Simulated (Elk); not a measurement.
**BaF2 (Frankdicksonite): optical spectra by all-electron TDDFT kernels and BSE**

Can a cheap TDDFT kernel stand in for the Bethe-Salpeter equation in BaF2 (Frankdicksonite)?

Main program and level: Elk 11.2.3 (patched build); PBE with a scissors shift, linear response and BSE, all-electron APW+lo.

Most raw output is cut from this account.

## 1. The starting structure

Symmetry: Fm-3m, No. 225, cubic system. Conventional cell: a = 6.200 Å, b = 6.200 Å, c = 6.200 Å, α = 90.00°, β = 90.00°, γ = 90.00°. Nearest to Ba lie 8 F at 2.68 Å. Nearest to F lie 4 Ba at 2.68 Å. Farther neighbours and most contacts between anions are not listed.

The cell and positions come from the Crystallography Open Database and are kept as given unless a step says otherwise. Spin-orbit coupling is left out unless a step names it.

## 2. Ground state

Contents of elk.in:

```
tasks
  0

xctype
  20

rgkmax
  8.5

gmaxvr
  18.0

lmaxapw
  10

lmaxo
  8

nxlo
  2

lorbcnd
  .true.

autolinengy
  .true.

tshift
  .false.

ngridk
  6 6 6

swidth
  0.0005

maxscl
  80

sppath
  './'

avec
  0.0000000000 5.8582454726 5.8582454726
  5.8582454726 0.0000000000 5.8582454726
  5.8582454726 5.8582454726 0.0000000000

atoms
  2
  'Ba.in'
  1
  0.0000000000 0.0000000000 0.0000000000
  'F.in'
  2
  0.2500000000 0.2500000000 0.2500000000
  0.7500000000 0.7500000000 0.7500000000
```

Command:

```console
> OMP_NUM_THREADS=4 elk > log
```

Wall time 19 s (4 threads of Arm Neoverse V2, shared host); peak memory 0.24 GiB.

Gap 6.85 eV, least direct gap 6.93 eV on this mesh.

## 3. TB09 potential

The TB09 potential is fitted to give wider gaps than a GGA at the cost of a density functional; the difference of the two least direct gaps sets the scissors shift.

Edit elk.in of step 2 so:

```diff
@@ -4,3 +4,3 @@
 xctype
-  20
+  100 208 12
 
@@ -18,9 +18,3 @@
 
-nxlo
-  2
-
 lorbcnd
-  .true.
-
-autolinengy
   .true.
@@ -37,3 +31,12 @@
 maxscl
-  80
+  35
+
+mixtype
+  3
+
+epspot
+  1.e-5
+
+epsengy
+  1.0
```

Command:

```console
> OMP_NUM_THREADS=4 elk > log
```

It took 69 s on 4 threads; peak memory 0.31 GiB.

Gap 9.58 eV, least direct gap 9.73 eV on this mesh. The potential's own target was not met, but the gap had settled. The shift taken is 2.799 eV.

## 4. Shifted mesh for spectra

Spectra converge faster on a mesh shifted off the symmetry points, so the states are solved again there.

Edit elk.in of step 3 so:

```diff
@@ -4,3 +4,3 @@
 xctype
-  100 208 12
+  20
 
@@ -18,3 +18,9 @@
 
+nxlo
+  2
+
 lorbcnd
+  .true.
+
+autolinengy
   .true.
@@ -25,3 +31,3 @@
 ngridk
-  6 6 6
+  4 4 4
 
@@ -31,12 +37,9 @@
 maxscl
-  35
+  80
 
-mixtype
-  3
+vkloff
+  0.05 0.15 0.25
 
-epspot
-  1.e-5
-
-epsengy
-  1.0
+nempty
+  10
```

Command:

```console
> OMP_NUM_THREADS=4 elk > log
```

The job ended after 54 s (4 threads; peak memory 0.27 GiB; 3.3 min of CPU time).

Gap 6.90 eV, least direct gap 7.00 eV on this mesh.

## 5. Independent particles

The simplest spectrum: a sum over transitions, no local fields.

Edit elk.in of step 4 so:

```diff
@@ -1,3 +1,4 @@
 tasks
-  0
+  120
+  121
 
@@ -33,8 +34,2 @@
 
-swidth
-  0.0005
-
-maxscl
-  80
-
 vkloff
@@ -44,2 +39,20 @@
   10
+
+swidth
+  0.00551
+
+scissor
+  0.10286
+
+gmaxrf
+  2.5
+
+wplot
+  374 100 0
+  0.0 0.6881
+
+optcomp
+  1 1
+  2 2
+  3 3
```

Command:

```console
> OMP_NUM_THREADS=4 elk > log
```

The job ended after 2.7 s (4 threads; peak memory 0.18 GiB).

ε(0) = 2.22, tallest peak 4.14 at 12.72 eV.

## 6. RPA with local fields

Local fields come in through the Hartree kernel.

Edit elk.in of step 5 so:

```diff
@@ -1,4 +1,3 @@
 tasks
-  120
-  121
+  320
 
@@ -47,3 +46,3 @@
 gmaxrf
-  2.5
+  1.5
 
@@ -57,2 +56,5 @@
   3 3
+
+fxctype
+  1
```

Command:

```console
> OMP_NUM_THREADS=4 elk > log
```

Wall time 9.9 s (4 threads); peak memory 0.19 GiB.

ε(0) = 2.09, tallest peak 3.98 at 12.72 eV.

## 7. Bootstrap kernel

The bootstrap kernel is long-ranged and tied to the screening, and can bind an exciton.

Edit elk.in of step 6 so:

```diff
@@ -58,3 +58,3 @@
 fxctype
-  1
+  210
```

Command:

```console
> OMP_NUM_THREADS=4 elk > log
```

It took 10 s on 4 threads; peak memory 0.19 GiB; 38 s of CPU time.

ε(0) = 2.58, tallest peak 8.17 at 10.61 eV.

## 8. Adiabatic LDA kernel

A local kernel lacks the 1/q² term that binds excitons in a solid.

Edit elk.in of step 7 so:

```diff
@@ -58,3 +58,3 @@
 fxctype
-  210
+  3
```

Command:

```console
> OMP_NUM_THREADS=4 elk > log
```

The job ended after 12 s (4 threads; peak memory 0.19 GiB; 40 s of CPU time).

ε(0) = 2.16, tallest peak 4.22 at 12.72 eV.

## 9. Inverse dielectric matrix

The static inverse dielectric matrix screens the electron-hole attraction in the next steps.

Edit elk.in of step 8 so:

```diff
@@ -1,3 +1,3 @@
 tasks
-  320
+  180
 
@@ -46,3 +46,3 @@
 gmaxrf
-  1.5
+  2.5
 
@@ -56,5 +56,2 @@
   3 3
-
-fxctype
-  3
```

Command:

```console
> OMP_NUM_THREADS=4 elk > log
```

Run time: 3 min. Hardware: 4 threads; peak memory 0.19 GiB; 12 min of CPU time.

## 10. BSE

Light makes an electron and a hole together. The Bethe-Salpeter equation adds their screened attraction and their exchange, in a window of bands around the gap.

Edit elk.in of step 9 so:

```diff
@@ -1,3 +1,5 @@
 tasks
-  180
+  185
+  186
+  187
 
@@ -57,2 +59,8 @@
 
+nvbse
+  4
+
+ncbse
+  4
+
 sppath
```

Command:

```console
> OMP_NUM_THREADS=4 elk > log
```

Wall time 85 s (4 threads); peak memory 0.22 GiB; 6.1 min of CPU time.

ε(0) = 1.48, tallest peak 3.25 at 10.36 eV; lowest state 8.422 eV.

The ε₂, BSE has structure finer than the step of the table below, so its rows give means over 1 eV, whole bins alone (the curve runs from 0 to 18.7 eV). Peaks (eV: height): 8.4: 2.86, 9.2: 2.58, 10.4: 3.25.

Broadening 0.15 eV; scissors 2.80 eV from TB09; shifted mesh; transition window only; mean of xx, yy and zz. Limits: finite bands, cutoff and mesh; exciton not shown settled in the k mesh. Table of ε₂, BSE by photon energy; means over each step:

```tsv
photon energy (eV)	ε₂, BSE
1	0.00158
2	0.00338
3	0.00573
4	0.00922
5	0.0152
6	0.0277
7	0.0671
8	0.855
9	1.65
10	2.48
11	1.31
12	0.606
13	0.247
14	0.0782
15	0.0198
16	0.0114
17	0.00776
18	0.00566
```

## 11. BSE, triplet (no exchange term)

Edit elk.in of step 10 so:

```diff
@@ -65,2 +65,5 @@
 
+hxbse
+  .false.
+
 sppath
```

Command:

```console
> OMP_NUM_THREADS=4 elk > log
```

The job ended after 67 s (4 threads; peak memory 0.21 GiB).

The lowest triplet lies at 8.342 eV; without spin-orbit coupling triplets are dark, so no spectrum is read.

## 12. BSE, no direct term

Edit elk.in of step 11 so:

```diff
@@ -65,3 +65,3 @@
 
-hxbse
+hdbse
   .false.
```

Command:

```console
> OMP_NUM_THREADS=4 elk > log
```

Elapsed: 21 s, on 4 threads; peak memory 0.22 GiB.

ε(0) = 1.38, tallest peak 3.60 at 12.92 eV; lowest state 9.800 eV.

## 13. BSE, fewer transitions

Edit elk.in of step 12 so:

```diff
@@ -60,9 +60,6 @@
 nvbse
-  4
+  3
 
 ncbse
-  4
-
-hdbse
-  .false.
+  3
```

Command:

```console
> OMP_NUM_THREADS=4 elk > log
```

It took 58 s on 4 threads; peak memory 0.2 GiB; 4.3 min of CPU time.

ε(0) = 1.30, tallest peak 2.75 at 10.66 eV; lowest state 8.485 eV.

## 14. BSE, beyond Tamm-Dancoff

Edit elk.in of step 13 so:

```diff
@@ -60,6 +60,9 @@
 nvbse
-  3
+  4
 
 ncbse
-  3
+  4
+
+bsefull
+  .true.
```

Command:

```console
> OMP_NUM_THREADS=4 elk > log
```

Wall time 3 min (4 threads); peak memory 0.29 GiB.

ε(0) = 1.48, tallest peak 3.24 at 10.36 eV; lowest state 8.421 eV.

## 15. BSE, a keyword of another program

Edit elk.in of step 14 so:

```diff
@@ -65,4 +65,4 @@
 
-bsefull
-  .true.
+nbandso
+  4
```

Command:

```console
> OMP_NUM_THREADS=4 elk > log
```

It took 0.01 s on 4 threads; peak memory 0.05 GiB.

The run stopped with an error after 0.01 s.

The program's words: Error(readinput): invalid block name : nbandso

The fault put into this input: a keyword that this program doesn't know.

## 16. The spectra together

All on the shifted 4×4×4 mesh, broadened by 0.15 eV. Times are wall times on 4 threads of Arm Neoverse V2, shared host, good to a factor of about two. BSE times leave out the screening step.

```tsv
level	ε(0)	tallest peak (eV)	height	lowest state (eV)	binding (eV)	time
independent particles	2.22	12.72	4.14	-	-	2.7 s
RPA with local fields	2.09	12.72	3.98	-	-	9.9 s
bootstrap kernel	2.58	10.61	8.17	-	-	10 s
adiabatic LDA kernel	2.16	12.72	4.22	-	-	12 s
BSE	1.48	10.36	3.25	8.422	1.373	85 s
BSE, triplet (no exchange term)	-	-	-	8.342	1.453	67 s
BSE, no direct term	1.38	12.92	3.60	9.800	-0.005	21 s
BSE, fewer transitions	1.30	10.66	2.75	8.485	1.310	58 s
BSE, beyond Tamm-Dancoff	1.48	10.36	3.24	8.421	1.373	3 min
```

## 17. Outcome

```yaml
pbe_gap: 6.85 eV
tb09_gap: 9.58 eV (loop not fully converged; the shift rests on it)
lowest_exciton_bse: 8.42 eV (not settled in the k mesh)
kernel_nearest_to_bse: bootstrap kernel
```

**Reading.** Judged by the weight under ε₂ up to 1 eV above the direct gap, bootstrap kernel comes nearest to BSE (87 % of it); the others hold 12 % (adiabatic LDA kernel), 12 % (independent particles) and 11 % (RPA with local fields). BSE puts the lowest exciton at 8.42 eV, 1.37 eV under the least direct gap on this mesh; one mesh cell's Coulomb term is 1.25 eV, so the binding is not shown settled. Local fields lower ε(0) from 2.22 to 2.09. BSE gives 1.48 from its narrow window of bands, against 1.38 without the direct term. No kernel puts its tallest peak under the direct gap; smaller peaks under it are not judged by this test. The variant «triplet (no exchange term)» moves the lowest state by −0.080 eV. The variant «no direct term» moves the lowest state by +1.378 eV. The variant «fewer transitions» moves the lowest state by +0.063 eV. The variant «beyond Tamm-Dancoff» moves the lowest state by under 1 meV. The mesh is coarse, so peak shapes are jagged and only trends between levels carry over. The shifted mesh breaks the symmetry, so axes that should agree can differ.

[Paths, hosts, dates, memory and timing lines, banners, echoed tables and standing remarks are left out of the program output.]

[Logs are printed without paths, hosts, clocks, repeated set-up lines and the standing remarks that a program may print on its own settings, such as how far it seeks lower states.]

[Runs of the session that timed out or met a known fault of the program may be left out.]

[Hosts, paths, dates, database ids (printed as entryN), source tags and the programs' standing remarks are cut or masked in the printed files.]
